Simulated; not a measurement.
## Cost against accuracy in the optics of MoSeS (model structure)

How far do the settings move the optical read-outs of MoSeS (model structure)? The cell was made here by substitution or stacking, whether or not such a phase is known.

Program: an electronic-structure code. Level of theory: DFT, PBE, plane-wave PAW, default files, scalar-relativistic, independent-particle optical response without local fields. Results are calculated unless marked as measured.

### 1. Starting point

The cell holds 3 atoms: 1 Mo, 1 Se and 1 S. Cell: a = 3.287 Å, b = 3.287 Å, c = 30.293 Å, α = 90.0°, β = 90.0°, γ = 120.0°. The S of the upper face replaced by Se in a single layer of MoS2. Vacuum lies along c. The height across the vacuum is the one that the program set for its solve, not the one typed.

Coordinates:

```cif
data_structure
_symmetry_space_group_name_H-M 'P 1'
_symmetry_Int_Tables_number 1
_cell_length_a 3.2865
_cell_length_b 3.2865
_cell_length_c 30.2928
_cell_angle_alpha 90.000
_cell_angle_beta 90.000
_cell_angle_gamma 120.000
_cell_volume 283.36
loop_
_atom_site_label
_atom_site_type_symbol
_atom_site_fract_x
_atom_site_fract_y
_atom_site_fract_z
_atom_site_occupancy
Mo1 Mo 0.00000 0.00000 0.31576 1
Se2 Se 0.66667 0.33333 0.36934 1
S3 S 0.66667 0.33333 0.26217 1
```

### 2. Relaxation

The structure was built or cut out here, so it is relaxed before any spectrum is computed.

This step: DFT, PBE, plane-wave PAW, default files, scalar-relativistic, relaxation.

File input.yaml:

```yaml
crystal:
  lattice:
    - [3.28653159, 0.0, 0.0]
    - [-1.6432658, 2.84621985, 0.0]
    - [0.0, 0.0, 19.130296]
  atoms:
    - { symbol: Mo, position: [0.0, 0.0, 0.5] }
    - { symbol: Se, position: [0.66666667, 0.33333333, 0.5848495] }
    - { symbol: S, position: [0.66666667, 0.33333333, 0.4151505] }
  periodic: [true, true, false]
kpoints:
  mp_grid: { grid: [9, 9, 1] }
scf:
  occupations: { method: fermi_dirac, width: 0.05 }
hamiltonian:
  xc: pbe
  pseudopotentials: { kind: paw }
output:
  forces: true
  stress: true
relax:
  f_tol: 0.02
  max_steps: 50
  cell: {}
```

Command:

```bash
$ dft run input.yaml --threads 4 --pin off --max-ram 8192MiB --backend cpu --events-out ev --progress --plain --runs-dir out
```

Numbers of over 12 decimals in the logs are rounded to 6 here.

What it wrote:

```text
[...]
F+E_penalty+E_count = -11329.49428920 eV   max|allowed force component| = 7.649e-4 eV/Å   (the final SCF, on the basis selected at the relaxed cell)
  cell:  # Å, volume = 277.3052 Å³
    - [3.251203, 2.8557202184225276e-9, 0]
    - [-1.625602, 2.815624, 0]
    - [0, 0, 30.292784]
  atoms:
    - { symbol: Mo, position: [2.5331942538772792e-17, 0, 0.313821] }
    - { symbol: Se, position: [0.666667, 0.333333, 0.370072] }
    - { symbol: S, position: [0.666667, 0.333333, 0.263378] }
[key lines of the parts left out:]
SCF converged after 7 iterations
Free energy (F): -11329.494289 eV
Fermi energy:    -4.852072 eV
P = ½ c Tr σ = 0.0012 N/m
```

Run time: 18 s. Hardware: 4 threads of Intel Xeon Platinum 8259CL at 2.50GHz (Skylake/Cascade Lake), shared host; peak memory 0.64 GiB.

With the open boundary the program solves in a cell lengthened to 30.3 Å along the normal; volumes below are of that cell.

The steps of the relaxation:

```tsv
step	energy less that of the first step (eV)	largest force component (eV/Å)	volume (Å³)
1	0.0000	2.2899	283.36
2	-0.0887	1.2235	277.65
3	-0.1159	0.1174	277.28
4	-0.1165	0.0340	277.27
5	-0.1166	0.0008	277.31
6*	-0.1164	0.0008	277.31
```

Relaxation steps marked * repeat the geometry before them on a plane-wave basis chosen anew for their cell, so energy and pressure can jump there.

Forces are held to the 6 operations that the run works with; a distortion that breaks them can't arise in this run.

```tsv
cell as run	before	after	change
a (Å)	3.287	3.251	-1.1 %
b (Å)	3.287	3.251	-1.1 %
```

The atoms that moved most (Å, along periodic axes as changes of fractional coordinates times the final cell, across vacuum about the mean position):

```tsv
atom	dx	dy	dz	length
Mo1	0.000	0.000	-0.059	0.059
S3	0.000	0.000	0.036	0.036
Se2	0.000	0.000	0.022	0.022
```

The relaxed structure:

```xyz
3
Lattice="3.2512 0.0000 0.0000 -1.6256 2.8156 0.0000 0.0000 0.0000 30.2928" Properties=species:S:1:pos:R:3
Mo    0.0000    0.0000    9.5065
Se    1.6256    0.9385   11.2105
S     1.6256    0.9385    7.9784
```

The relaxation ends with a largest force component of 7.6e-4 eV/Å.

### 3. Spectrum

With the density converged, the vertical transitions are summed over the zone.

This step: DFT, PBE, plane-wave PAW, default files, scalar-relativistic, independent-particle optical response without local fields.

File input.yaml:

```yaml
crystal:
  lattice:
    - [3.2512030372, 2.9e-09, 0.0]
    - [-1.6256015211, 2.8156244216, 0.0]
    - [0.0, 0.0, 30.2927842018]
  atoms:
    - { symbol: Mo, position: [0.0, 0.0, 0.313820832] }
    - { symbol: Se, position: [0.6666666667, 0.3333333333, 0.370071588] }
    - { symbol: S, position: [0.6666666667, 0.3333333333, 0.2633775242] }
  periodic: [true, true, false]
kpoints:
  mp_grid: { grid: [9, 9, 1] }
scf:
  occupations: { method: fixed }
hamiltonian:
  xc: pbe
  pseudopotentials: { kind: paw }
output:
  optics:
    e_range: [0, 12]
    de: 0.05
    sigma: 0.15
    nscf_kmesh: { grid: [18, 18, 1] }
    bands: { spectra_wanted_up_to: 12 }
```

What it wrote:

```text
[...]
Crystal: 3 atoms, lattice volume = 277.305 Å³
Basis set: ecut = 420 eV, 5525 PW (Γ)
Bands: 22, of which v1, the nominal top of the filled ones, is band 18 counted from 1 (17 counted from 0)
[...]
k-points: 12 of 81 (time reversal used)
[...]
SCF 1 converged in 12 iterations: F = -11329.494270 eV  dr2 = 3.13e-12
[...]
SCF converged after 12 iterations
Free energy (F): -11329.494270 eV
[...]
Fermi energy:    -5.644345 eV
[...]
(head of the table of spectra)
# eps_inf(xx yy zz) = 4.308905 4.308905 2.646428
# eps_inf_bands = all
# eps_inf_summed_bands(xx yy zz) = 4.289961 4.289961 2.629310
# eps_inf_completed(xx yy zz) = 4.308905 4.308905 2.646428
# k_sum = mesh_cells
# eps2_relative_error = 0.0005
# eps_inf_relative_error = 0.0040
# f_sum_n_eff(xx yy zz) = 20.285954 20.285954 20.564182 of n_electrons = 36.000000
# f_sum_n_eff_momentum_only(xx yy zz) = 20.086025 20.086025 20.292296
# n_bands = 53
# n_bands_set_by = photon_energy
# valid_up_to_ev = 16.063567
# evaluated_top_ev = 83.100000
# all_electron_strengths = true
# band_completion = completed
# lanczos_steps = 7
# wanted_up_to_ev = 12.000000
# change_inside_cells = 0.0004 (estimated)
```

It took 47 s on 4 threads; peak memory 1.4 GiB; 3 min of CPU time.

Read-outs, printed or worked out from the files:

* static polarisability along x: 7.977 Å
* onset (0.5 % absorbance, or the direct gap if higher): 1.567 eV
* strongest absorbance peak: 2.922 eV
* peak absorbance: 23.52 %
* least direct gap on the mesh: 1.567 eV
* bands summed: 53
* spectra valid up to: 16.06 eV
* program's estimate of the k-sum error in Im epsilon: 0.05 %
* electrons in the f-sum: 20.29

The absorbance of the free sheet, E ∥ x or y by photon energy; read off at these points:

photon energy (eV), absorbance of the free sheet, E ∥ x or y (%) and a bar:
```
    1.000        0.0 
    1.250        0.0 
    1.500        1.2 ##
    1.750        4.6 ######
    2.000        5.2 #######
    2.250       10.1 #############
    2.500       18.1 #######################
    2.750       18.1 #######################
    2.900       23.4 ##############################
    3.000       21.9 ############################
    3.250       14.2 ##################
    3.500       17.9 #######################
    3.550       18.1 #######################
    3.750       16.1 #####################
    4.000       17.7 #######################
    4.250       16.2 #####################
    4.500       13.0 #################
    4.750       15.8 ####################
    4.850       16.8 ######################
    5.000       15.5 ####################
    5.250       12.0 ###############
    5.500       14.7 ###################
    5.750       14.9 ###################
    5.850       15.2 ####################
    6.000       15.1 ###################
    6.250       11.8 ###############
    6.500       10.5 #############
    6.750        7.7 ##########
    7.000        7.9 ##########
    7.250        8.1 ##########
    7.500        6.4 ########
    7.750        3.7 #####
    8.000        4.9 ######
    8.250        6.3 ########
    8.500        7.7 ##########
    8.750        8.1 ##########
    9.000        8.4 ###########
    9.250        9.5 ############
    9.500       10.4 #############
    9.750       12.7 ################
   10.000       16.2 #####################
   10.100       16.5 #####################
   10.250       16.3 #####################
   10.500       15.2 ####################
   10.750       14.8 ###################
   11.000       14.1 ##################
   11.250       13.9 ##################
   11.500       12.2 ################
   11.750       11.3 ###############
   12.000       10.4 #############
```

### 4. Scissors of 0.8 eV

A scissors shift moves all empty bands up rigidly, as a cheap stand-in for the quasiparticle correction.

input.yaml: that of step 3 with these lines changed.

```diff
@@ -22,2 +22,3 @@
     sigma: 0.15
+    scissors: 0.8
     nscf_kmesh: { grid: [18, 18, 1] }
```

What it wrote:

```text
[...]
Crystal: 3 atoms, lattice volume = 277.305 Å³
Basis set: ecut = 420 eV, 5525 PW (Γ)
Bands: 22, of which v1, the nominal top of the filled ones, is band 18 counted from 1 (17 counted from 0)
[...]
k-points: 12 of 81 (time reversal used)
[...]
SCF 1 converged in 12 iterations: F = -11329.494270 eV  dr2 = 3.13e-12
[...]
SCF converged after 12 iterations
Free energy (F): -11329.494270 eV
[...]
Fermi energy:    -5.644345 eV
[...]
(head of the table of spectra)
# eps_inf(xx yy zz) = 3.672533 3.672533 2.450293
# eps_inf_bands = all
# eps_inf_summed_bands(xx yy zz) = 3.651682 3.651682 2.431390
# eps_inf_completed(xx yy zz) = 3.672533 3.672533 2.450293
# k_sum = mesh_cells
# eps2_relative_error = 0.0005
# eps_inf_relative_error = 0.0039
# f_sum_n_eff(xx yy zz) = 20.058436 20.058436 20.340727 of n_electrons = 36.000000
# f_sum_n_eff_momentum_only(xx yy zz) = 19.858465 19.858465 20.065429
# n_bands = 49
# n_bands_set_by = photon_energy
# valid_up_to_ev = 15.349451
# evaluated_top_ev = 81.750000
# all_electron_strengths = true
# band_completion = completed
# lanczos_steps = 8
# wanted_up_to_ev = 12.000000
# change_inside_cells = 0.0006 (estimated)
```

Wall time 38 s (4 threads); peak memory 1.4 GiB.

Read-outs, printed or worked out from the files:

- static polarisability along x: 6.442 Å
- onset (0.5 % absorbance, or the direct gap if higher): 2.367 eV
- strongest absorbance peak: 3.720 eV
- peak absorbance: 27.85 %
- least direct gap on the mesh: 2.367 eV
- bands summed: 49
- spectra valid up to: 15.35 eV
- electrons in the f-sum: 20.06

The runs together. Absorbance of the free sheet against photon energy; read off at these points:

```tsv
photon energy (eV)	base run (%)	scissors of 0.8 eV (%)
1.000	0	0
1.250	0.00558	0
1.500	1.21	0
1.750	4.56	0
2.000	5.19	0.00172
2.250	10.1	0.933
2.500	18.1	6.08
2.750	18.1	6.91
2.900	23.4	7.97
3.000	21.9	10.7
3.250	14.2	22.1
3.500	17.9	20.8
3.550	18.1	22.1
3.700	16.7	27.7
3.750	16.1	27.6
4.000	17.7	17.5
4.250	16.2	20.2
4.500	13.0	19.5
4.750	15.8	20.1
4.850	16.8	20.4
5.000	15.5	19.3
5.250	12.0	15.2
5.500	14.7	17.0
5.750	14.9	18.3
5.850	15.2	16.5
6.000	15.1	13.8
6.250	11.8	16.0
6.500	10.5	16.2
6.750	7.65	16.7
7.000	7.86	14.3
7.250	8.09	11.6
7.500	6.40	9.60
7.750	3.73	8.12
8.000	4.94	8.88
8.250	6.30	8.03
8.500	7.72	4.13
8.750	8.14	5.09
9.000	8.42	6.39
9.250	9.51	8.40
9.500	10.4	8.68
9.750	12.7	9.04
10.000	16.2	9.97
10.100	16.5	10.4
10.250	16.3	11.0
10.500	15.2	12.9
10.750	14.8	16.8
10.900	14.3	17.5
11.000	14.1	17.4
11.250	13.9	16.2
11.500	12.2	15.9
11.750	11.3	15.1
12.000	10.4	14.9
```

The static polarisability goes from 7.98 to 6.44 Å, the least direct gap goes from 1.57 to 2.37 eV, the onset goes from 1.57 to 2.37 eV and the strongest peak goes from 2.92 to 3.72 eV, at about the same cost.

### 5. Results

```yaml
static_polarisability_along_x: 7.98 Å
onset_0p5_absorbance_or_the_direct_gap_if_higher: 1.57 eV
strongest_absorbance_peak: 2.92 eV
peak_absorbance: 23.5 %
```

In words: The static polarisability moves in “scissors of 0.8 eV” (-19 %). Lines 0.15 eV wide carry a tail of absorption under the direct gap, past the threshold already at 1.43 eV. Excitons and phonon-assisted transitions are missing, and so are local fields; PBE gaps are as a rule too small, which pulls the onset down and the polarisability up. In the base run ε includes the program's bounded estimate of what the bands above those summed add. In the base run the cell is 30.3 Å high, and the in-plane polarisability is (ε − 1) times that height over 4π; a run in another cell uses its own height.

[Logs are printed without paths, hosts, clocks, repeated set-up lines and the standing remarks that a program may print on its own settings, such as how far it seeks lower states.]

[Hosts, paths, dates, database ids (printed as entryN), source tags and the programs' standing remarks are cut or masked in the printed files.]
